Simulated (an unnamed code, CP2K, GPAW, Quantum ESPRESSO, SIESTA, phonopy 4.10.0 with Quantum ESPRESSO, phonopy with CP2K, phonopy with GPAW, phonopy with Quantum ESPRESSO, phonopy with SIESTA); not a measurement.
**CO2 (P4_2/mnm): modes at Γ in several programs**

Aim: the zone-centre modes of CO2 (P4_2/mnm) from the forces on displaced atoms, in more than one program.

Program: Quantum ESPRESSO 7.5. Level of theory: DFT LDA, scalar-relativistic, plane waves, JTH PAW pseudopotentials (first level). Results are calculated unless marked as measured.

### Step 1. Set-up

The structure is tetragonal, space group P4_2/mnm (No. 136). Conventional cell: a = 4.227 Å, b = 4.227 Å, c = 4.688 Å, α = 90.00°, β = 90.00°, γ = 90.00°. Nearest to C lie 2 O at 1.17 Å. O has 1 C at 1.17 Å nearest. Farther neighbours and most contacts between anions are not listed.

### Step 2. A first look

A cheap run with smearing and empty bands tells whether the crystal has a gap, which sets the smearing width and the k meshes later on.

This step: DFT LDA, scalar-relativistic, plane waves, PAW; PAW set soft_1 (unnamed code).

The input, input.yaml:

```yaml
crystal:
  lattice:
    - [4.22721279, 0.0, 0.0]
    - [0.0, 4.22721279, 0.0]
    - [0.0, 0.0, 4.68777159]
  atoms:
    - { symbol: C, position: [0.5, 0.5, 0.5] }
    - { symbol: C, position: [0.0, 0.0, 0.0] }
    - { symbol: O, position: [0.30482686, 0.69517314, 0.5] }
    - { symbol: O, position: [0.69517314, 0.30482686, 0.5] }
    - { symbol: O, position: [0.19517314, 0.19517314, 0.0] }
    - { symbol: O, position: [0.80482686, 0.80482686, 0.0] }
kpoints:
  mp_grid: { grid: [4, 4, 4] }
hamiltonian:
  xc: lda
  pseudopotentials: { kind: paw, paw: { folder: soft_1 }, xc_functional: pbe }
scf:
  occupations: { method: gaussian, width: 0.1 }
output:
  forces: true
  stress: true
  eigenvalues: true
```

On the command line:

```
$ dft run input.yaml --threads 4 --pin off --max-ram 9216MiB --backend cpu --events-out ev --progress --plain --runs-dir out
```

Numbers of over 12 decimals in the logs are rounded to 6 here.

Log:

```text
Engine: dft, aarch64-unknown-linux-gnu
Pseudopotentials: kind: paw
Pseudopotential: C, paw, valence charge 4, recommended cutoff 420 eV (normal), soft_1/C.paw
Pseudopotential: O, paw, valence charge 6, recommended cutoff 420 eV (normal), soft_1/O.paw
Functional definition: SPW92
  exchange = slater_x
  correlation = pw_c
Crystal: 6 atoms, lattice volume = 83.767 Å³
Basis set: ecut = 420 eV, 1643 PW (Γ)
Bands: 22, of which v1, the nominal top of the filled ones, is band 16 counted from 1 (15 counted from 0)
Symmetry: 16 space group operations
Space group: P42/mnm (ITA 136), of the structure as read, at distance tolerance 4.4e-5 Å
k-points: 18 of 64
Non-local potential: C, projectors of the file, l = 0: 2, l = 1: 2, l = 2: 1
Non-local potential: O, projectors of the file, l = 0: 2, l = 1: 2, l = 2: 1
PAW form: soft (Blöchl's): semilocal exchange-correlation on the pseudo side does not see the compensation charge
[...]
atom   1  C     -0.00000000    -0.00000000    -0.00000000
  atom   2  C      0.00000000    -0.00000000    -0.00000000
  atom   3  O      0.43756117    -0.43756117     0.00000000
  atom   4  O     -0.43756117     0.43756117    -0.00000000
  atom   5  O     -0.43756117    -0.43756117    -0.00000000
  atom   6  O      0.43756117     0.43756117     0.00000000
  max |Σ_I F_I| component: 1.11e-16 eV/Å
--- Stress (GPa, compression-positive) ---
       -3.770558       0.000000       0.000000
        0.000000      -3.770558       0.000000
        0.000000       0.000000      -1.411353
  P = ⅓ Tr σ = -2.9842 GPa (-29.842 kbar)
--- Band table (eV; the first three rows and the last of 18) ---
  k-point 0: bands = [... 12 lower, -3.2816, -2.3958, -2.3176, -2.3176, 4.4586, 5.5104, 5.9481, 5.9481, ... 1 higher]
  k-point 1: bands = [... 12 lower, -3.1606, -2.5349, -2.3168, -2.3168, 4.8953, 5.8238, 6.0203, 6.0203, ... 1 higher]
  k-point 2: bands = [... 12 lower, -2.8565, -2.8565, -2.3163, -2.3163, 5.8565, 5.8565, 6.0928, 6.0928, ... 1 higher]
  k-point 17: bands = [... 12 lower, -2.3570, -2.3570, -1.8302, -1.8302, 5.7111, 5.7111, 6.3965, 6.3965, ... 1 higher]
[key lines of the parts left out:]
SCF converged after 8 iterations
Free energy (F): -2704.043542 eV
Fermi energy:    1.315431 eV
```

It took 1.6 s on 4 threads of Arm Neoverse V1, shared host; peak memory 0.38 GiB; 2.9 s of CPU time.

Worked out from the results:

```
pressure          : -2.984 GPa
gap on the k-mesh : 6.289 eV
volume per atom   : 13.96 Å³
```

A gap of 6.3 eV opens on this mesh, so the crystal is taken as an insulator; the start stands at -3.0 GPa.

### Step 3. The level's own cell, Quantum ESPRESSO LDA

A level has its own equilibrium cell, which is sought here; levels that aren't relaxed below take the first one's cell. Plane waves with JTH PAW potentials: the basis doesn't move with the atoms and converges with the cutoff.

This step: DFT LDA, scalar-relativistic, plane waves, JTH PAW pseudopotentials (Quantum ESPRESSO 7.5).

The input, relax.py:

```python
import os
import numpy as np
from ase.io import read, write
from ase.calculators.espresso import Espresso, EspressoProfile
from ase.constraints import FixSymmetry
from ase.optimize import BFGS
from ase.filters import FrechetCellFilter

def calculator(label):
    return Espresso(profile=EspressoProfile(command='mpirun -n 4 pw.x -nk 4', pseudo_dir=os.path.abspath('pseudo')), directory=label,
                    pseudopotentials={'C': 'C.upf', 'O': 'O.upf'}, kpts=(6, 6, 4),
                    input_data=dict(ecutwfc=68.0, ecutrho=340.0, occupations='smearing', smearing='gaussian', degauss=0.002, conv_thr=1e-10,
                                    mixing_beta=0.7, electron_maxstep=200, tprnfor=True, tstress=True))

atoms = read('POSCAR')
atoms.set_constraint(FixSymmetry(atoms, symprec=1e-3))
atoms.calc = calculator('relax')
opt = BFGS(FrechetCellFilter(atoms), trajectory='relax.traj')
if not opt.run(fmax=0.002, steps=80):
    raise RuntimeError('relaxation not converged')
print('cell', atoms.cell.cellpar().round(4), 'volume per atom', round(atoms.get_volume() / len(atoms), 4))
```

The input, POSCAR:

```
C  O 
 1.0000000000000000
     4.2272127900000003    0.0000000000000000    0.0000000000000000
     0.0000000000000000    4.2272127900000003    0.0000000000000000
     0.0000000000000000    0.0000000000000000    4.6877715899999997
 C   O  
   2   4
Direct
  0.5000000000000000  0.5000000000000000  0.5000000000000000
  0.0000000000000000  0.0000000000000000  0.0000000000000000
  0.3048268600000000  0.6951731400000000  0.5000000000000000
  0.6951731400000000  0.3048268600000000  0.5000000000000000
  0.1951731400000000  0.1951731400000000  0.0000000000000000
  0.8048268600000000  0.8048268600000000  0.0000000000000000
```

On the command line:

```
$ python relax.py
```

Log:

```text
[banners, grids, parts of the stress and lines that vanish by symmetry left out]
[clock times left out]
Step          Energy          fmax
BFGS:    0    -2700.923212        0.501228
BFGS:    1    -2700.926605        0.360579
BFGS:    2    -2700.929098        0.145615
BFGS:    3    -2700.929771        0.144879
[...]
BFGS:   15    -2700.977936        0.002211
BFGS:   16    -2700.977964        0.000163
cell [ 4.0992  4.0992  4.322  90.     90.     90.    ] volume per atom 12.1039
```

Relaxation path:

```
step  energy less that of the first step (eV)  largest force (eV/Å)  volume (Å³)
   1                                   0.0000                0.5012        83.77
   2                                  -0.0034                0.3608        83.62
   3                                  -0.0059                0.0327        83.60
   4                                  -0.0066                0.0139        83.52
   5                                  -0.0147                0.3957        82.03
   6                                  -0.0258                0.7029        79.28
   7                                  -0.0398                0.8437        74.23
   8                                  -0.0476                0.5502        72.21
   9                                  -0.0530                0.0487        72.08
  10                                  -0.0534                0.0001        72.30
  11                                  -0.0534                0.0004        72.30
  12                                  -0.0534                0.0379        72.12
  13                                  -0.0537                0.0554        72.10
  14                                  -0.0542                0.0425        72.29
  15                                  -0.0546                0.0136        72.53
  16                                  -0.0547                0.0023        72.62
  17                                  -0.0548                0.0002        72.62
```

```
conventional cell, symmetrised  before  after   change
                         a (Å)   4.227  4.099   -3.0 %
                         b (Å)   4.227  4.099   -3.0 %
                         c (Å)   4.688  4.322   -7.8 %
              volume (Å³/atom)   13.96  12.10  -13.3 %
```

The atoms that moved most (Å, as changes of fractional coordinates times the final cell):

```
atom      dx      dy     dz  length
  O6  -0.021  -0.021  0.000   0.030
  O4   0.021  -0.021  0.000   0.030
  O5   0.021   0.021  0.000   0.030
  O3  -0.021   0.021  0.000   0.030
```

The relaxed structure:

```cif
data_structure
_symmetry_space_group_name_H-M 'P 1'
_symmetry_Int_Tables_number 1
_cell_length_a 4.0992
_cell_length_b 4.0992
_cell_length_c 4.3220
_cell_angle_alpha 90.000
_cell_angle_beta 90.000
_cell_angle_gamma 90.000
_cell_volume 72.62
loop_
_atom_site_label
_atom_site_type_symbol
_atom_site_fract_x
_atom_site_fract_y
_atom_site_fract_z
_atom_site_occupancy
C1 C 0.50000 0.50000 0.50000 1
C2 C 0.00000 0.00000 0.00000 1
O3 O 0.29971 0.70029 0.50000 1
O4 O 0.70029 0.29971 0.50000 1
O5 O 0.20029 0.20029 0.00000 1
O6 O 0.79971 0.79971 0.00000 1
```

Worked out from the results:

```
volume per atom : 12.10 Å³
```

The cutoff is raised for this step, since the stress converges more slowly than the forces and a low one would shrink the cell.

### Step 4. Displaced cells, Quantum ESPRESSO LDA (own cell)

At the zone centre all cells move alike, so single atoms of the unit cell are moved, by 0.03 Å along the few directions that symmetry leaves unlike.

The input, forces.py:

```python
import os
import numpy as np
from ase.io import read, write
from ase.calculators.espresso import Espresso, EspressoProfile
from glob import glob

def calculator(label):
    return Espresso(profile=EspressoProfile(command='mpirun -n 4 pw.x -nk 4', pseudo_dir=os.path.abspath('pseudo')), directory=label,
                    pseudopotentials={'C': 'C.upf', 'O': 'O.upf'}, kpts=(6, 6, 4),
                    input_data=dict(ecutwfc=50.0, ecutrho=250.0, occupations='smearing', smearing='gaussian', degauss=0.002, conv_thr=1e-10,
                                    mixing_beta=0.7, electron_maxstep=200, tprnfor=True, tstress=False))

forces = []
for name in sorted(glob('POSCAR-*')):
    atoms = read(name, format='vasp')
    atoms.calc = calculator(name.replace('POSCAR', 'disp'))
    forces.append(atoms.get_forces())
    print(name, 'energy', round(atoms.get_potential_energy(), 6), 'eV  largest force', round(float(abs(forces[-1]).max()), 5), 'eV/A', flush=True)
np.save('forces.npy', np.array(forces))
```

The input, POSCAR:

```
C  O 
 1.0000000000000000
     4.0991708999999990    0.0000000000000000    0.0000000000000000
     0.0000000000000000    4.0991708999999990    0.0000000000000000
     0.0000000000000000    0.0000000000000000    4.3220020999999997
 C   O  
   2   4
Direct
  0.5000000000000000  0.5000000000000000  0.5000000000000000
  0.0000000000000000  0.0000000000000000  0.0000000000000000
  0.2997052000000000  0.7002948000000000  0.5000000000000000
  0.7002948000000000  0.2997052000000000  0.5000000000000000
  0.2002948000000000  0.2002948000000000  0.0000000000000000
  0.7997051999999999  0.7997051999999999  0.0000000000000000
```

The input, displace.py:

```python
import phonopy
from phonopy.interface.calculator import read_crystal_structure, write_supercells_with_displacements

cell, info = read_crystal_structure('POSCAR', interface_mode='vasp')
ph = phonopy.Phonopy(cell, supercell_matrix=[1, 1, 1], primitive_matrix='P')
ph.generate_displacements(distance=0.03)
write_supercells_with_displacements('vasp', ph.supercell, ph.supercells_with_displacements)
ph.save('phonopy_disp.yaml')
print(len(ph.supercells_with_displacements), 'displaced supercells of', len(ph.supercell), 'atoms')
```

On the command line:

```
$ python displace.py
$ python forces.py
```

Log:

```text
POSCAR-001 energy -2700.847496 eV  largest force 2.07623 eV/A
POSCAR-002 energy -2700.859689 eV  largest force 1.11121 eV/A
POSCAR-003 energy -2700.85965 eV  largest force 1.06131 eV/A
```

The largest force components lie between 1.1 and 2.1 eV/Å. The forces are taken at 50 Ry, well under the cutoff of the relaxation, so they carry a larger basis error.

### Step 5. From forces to phonons, Quantum ESPRESSO LDA (own cell)

Forces over shifts give the constants, symmetry fills in the rest, and the drift of the forces is removed so that the acoustic modes vanish at Γ.

The input, phonons.py:

```python
import numpy as np
import phonopy

ph = phonopy.load('phonopy_disp.yaml', produce_fc=False, is_nac=False)
f = np.load('forces.npy')
ph.forces = f - f.mean(axis=1, keepdims=True)
ph.produce_force_constants()
ph.symmetrize_force_constants()
ph.run_qpoints([[0, 0, 0]])
print('THz', np.round(ph.qpoints.frequencies[0], 3))
ph.set_irreps([0, 0, 0], degeneracy_tolerance=0.05)
ph.show_irreps()
```

On the command line:

```
$ python phonons.py
```

Log:

```text
THz [-0.    -0.     0.     3.827  3.827  3.856  4.153  4.153  4.883  5.801
 18.392 18.453 18.453 18.795 40.803 40.885 72.528 72.528]

-------------------------------
  Irreducible representations
-------------------------------
q-point: [0. 0. 0.]
Point group: 4/mmm
Point group at q-point: 4/mmm

Original rotation matrices:

     1         2         3         4         5         6
 --------  --------  --------  --------  --------  --------
  1  0  0  -1  0  0   0 -1  0   0  1  0  -1  0  0   1  0  0
  0  1  0   0 -1  0   1  0  0  -1  0  0   0 -1  0   0  1  0
  0  0  1   0  0 -1   0  0  1   0  0 -1   0  0  1   0  0 -1

     7         8         9        10        11        12
 --------  --------  --------  --------  --------  --------
  0  1  0   0 -1  0   1  0  0  -1  0  0   0 -1  0   0  1  0
 -1  0  0   1  0  0   0 -1  0   0  1  0  -1  0  0   1  0  0
  0  0  1   0  0 -1   0  0 -1   0  0  1   0  0 -1   0  0  1

    13        14        15        16
 --------  --------  --------  --------
 -1  0  0   1  0  0   0  1  0   0 -1  0
  0  1  0   0 -1  0   1  0  0  -1  0  0
  0  0 -1   0  0  1   0  0 -1   0  0  1

Transformation matrix:

 1.000  0.000  0.000
 0.000  1.000  0.000
 0.000  0.000  1.000

Rotation matrices after transformation matrix:

     E         i        C4        S4        C2        sgh
 --------  --------  --------  --------  --------  --------
  1  0  0  -1  0  0   0 -1  0   0  1  0  -1  0  0   1  0  0
  0  1  0   0 -1  0   1  0  0  -1  0  0   0 -1  0   0  1  0
  0  0  1   0  0 -1   0  0  1   0  0 -1   0  0  1   0  0 -1

    C4        S4        C2'       sgv      C2''       sgd
 --------  --------  --------  --------  --------  --------
  0  1  0   0 -1  0   1  0  0  -1  0  0   0 -1  0   0  1  0
 -1  0  0   1  0  0   0 -1  0   0  1  0  -1  0  0   1  0  0
  0  0  1   0  0 -1   0  0 -1   0  0  1   0  0 -1   0  0  1

    C2'       sgv      C2''       sgd
 --------  --------  --------  --------
 -1  0  0   1  0  0   0  1  0   0 -1  0
  0  1  0   0 -1  0   1  0  0  -1  0  0
  0  0 -1   0  0  1   0  0 -1   0  0  1

Character table:

  1 (  -0.000): Not found. Try adjusting tolerance value in IRREPS.
    ( 3,   0.0) ( 3, 180.0) ( 1,   0.0) ( 1, 180.0) ( 1, 180.0) ( 1,   0.0)
    ( 1,   0.0) ( 1, 180.0) ( 1, 180.0) ( 1,   0.0) ( 1, 180.0) ( 1,   0.0)
    ( 1, 180.0) ( 1,   0.0) ( 1, 180.0) ( 1,   0.0)

  4 (   3.827): Not found. Try adjusting tolerance value in IRREPS.
    ( 3,   0.0) ( 1, 180.0) ( 1, 180.0) ( 1, 180.0) ( 1, 180.0) ( 3,   0.0)
    ( 1, 180.0) ( 1, 180.0) ( 1,   0.0) ( 1,   0.0) ( 1, 180.0) ( 1, 180.0)
    ( 1,   0.0) ( 1,   0.0) ( 1, 180.0) ( 1, 180.0)

  7 (   4.153): Eg
    ( 2,   0.0) ( 2,   0.0) ( 0,   0.0) ( 0,   0.0) ( 2, 180.0) ( 2, 180.0)
    ( 0,   0.0) ( 0,   0.0) ( 0,   0.0) ( 0,   0.0) ( 0,   0.0) ( 0,   0.0)
    ( 0,   0.0) ( 0,   0.0) ( 0,   0.0) ( 0,   0.0)

  9 (   4.883): B1u
    ( 1,   0.0) ( 1, 180.0) ( 1, 180.0) ( 1,   0.0) ( 1,   0.0) ( 1, 180.0)
    ( 1, 180.0) ( 1,   0.0) ( 1,   0.0) ( 1, 180.0) ( 1, 180.0) ( 1,   0.0)
    ( 1,   0.0) ( 1, 180.0) ( 1, 180.0) ( 1,   0.0)

 10 (   5.801): A2g
    ( 1,   0.0) ( 1,   0.0) ( 1,   0.0) ( 1,   0.0) ( 1,   0.0) ( 1,   0.0)
    ( 1,   0.0) ( 1,   0.0) ( 1, 180.0) ( 1, 180.0) ( 1, 180.0) ( 1, 180.0)
    ( 1, 180.0) ( 1, 180.0) ( 1, 180.0) ( 1, 180.0)

 11 (  18.392): B1u
    ( 1,   0.0) ( 1, 180.0) ( 1, 180.0) ( 1,   0.0) ( 1,   0.0) ( 1, 180.0)
    ( 1, 180.0) ( 1,   0.0) ( 1,   0.0) ( 1, 180.0) ( 1, 180.0) ( 1,   0.0)
    ( 1,   0.0) ( 1, 180.0) ( 1, 180.0) ( 1,   0.0)

 12 (  18.453): Eu
    ( 2,   0.0) ( 2, 180.0) ( 0,   0.0) ( 0,   0.0) ( 2, 180.0) ( 2,   0.0)
    ( 0,   0.0) ( 0,   0.0) ( 0,   0.0) ( 0,   0.0) ( 0,   0.0) ( 0,   0.0)
    ( 0,   0.0) ( 0,   0.0) ( 0,   0.0) ( 0,   0.0)

 14 (  18.795): A2u
    ( 1,   0.0) ( 1, 180.0) ( 1,   0.0) ( 1, 180.0) ( 1,   0.0) ( 1, 180.0)
    ( 1,   0.0) ( 1, 180.0) ( 1, 180.0) ( 1,   0.0) ( 1, 180.0) ( 1,   0.0)
    ( 1, 180.0) ( 1,   0.0) ( 1, 180.0) ( 1,   0.0)

 15 (  40.803): A1g
    ( 1,   0.0) ( 1,   0.0) ( 1,   0.0) ( 1,   0.0) ( 1,   0.0) ( 1,   0.0)
    ( 1,   0.0) ( 1,   0.0) ( 1,   0.0) ( 1,   0.0) ( 1,   0.0) ( 1,   0.0)
    ( 1,   0.0) ( 1,   0.0) ( 1,   0.0) ( 1,   0.0)

 16 (  40.885): B2g
    ( 1,   0.0) ( 1,   0.0) ( 1, 180.0) ( 1, 180.0) ( 1,   0.0) ( 1,   0.0)
    ( 1, 180.0) ( 1, 180.0) ( 1, 180.0) ( 1, 180.0) ( 1,   0.0) ( 1,   0.0)
    ( 1, 180.0) ( 1, 180.0) ( 1,   0.0) ( 1,   0.0)

 17 (  72.528): Eu
    ( 2,   0.0) ( 2, 180.0) ( 0,   0.0) ( 0,   0.0) ( 2, 180.0) ( 2,   0.0)
    ( 0,   0.0) ( 0,   0.0) ( 0,   0.0) ( 0,   0.0) ( 0,   0.0) ( 0,   0.0)
    ( 0,   0.0) ( 0,   0.0) ( 0,   0.0) ( 0,   0.0)
```

Worked out from the results:

```yaml
highest_optical_zone_centre_mode_no_lo_to_term: 2419 cm⁻¹
lowest_optical_zone_centre_mode: 127.7 cm⁻¹
```

No LO-TO term; unit eigenvectors of the mass-weighted matrix. Modes at Γ, with each element's share of the kinetic energy:

```
mode  frequency (cm⁻¹)  C %  O %
   1               0.0   27   73
   2               0.0   27   73
   3               0.0   27   73
   4             127.7   27   73
   5             127.7   27   73
   6             128.6    0  100
   7             138.5    0  100
   8             138.5    0  100
   9             162.9   31   69
  10             193.5    0  100
  11             613.5   69   31
  12             615.5   73   27
  13             615.5   73   27
  14             626.9   73   27
  15            1361.0    0  100
  16            1363.8    0  100
  17            2419.3   73   27
  18            2419.3   73   27
```

Displacements in mode 5 (127.7 cm⁻¹), the largest set to 1:
```
C1  -0.99 -0.12  0.00
C2   0.99  0.11  0.00
O3  -1.00 -0.11  0.00
O4  -1.00 -0.11  0.00
O5   1.00  0.12  0.00
O6   1.00  0.12  0.00
```

Displacements in mode 17 (2419.3 cm⁻¹), the largest set to 1:
```
C1   1.00 -1.00  0.00
C2  -0.03  0.00  0.00
O3  -0.37  0.37  0.00
O4  -0.37  0.37  0.00
O5   0.01  0.00  0.00
O6   0.01  0.00  0.00
```

The lowest optical mode at Γ lies at 128 cm⁻¹.

[end of part 1 of 4]

[Host names and launcher messages were left out of these logs when they were recorded.]

[Logs are printed without paths, hosts, clocks, repeated set-up lines and the standing remarks that a program may print on its own settings, such as how far it seeks lower states.]

[Hosts, paths, dates, database ids (printed as entryN), source tags and the programs' standing remarks are cut or masked in the printed files.]
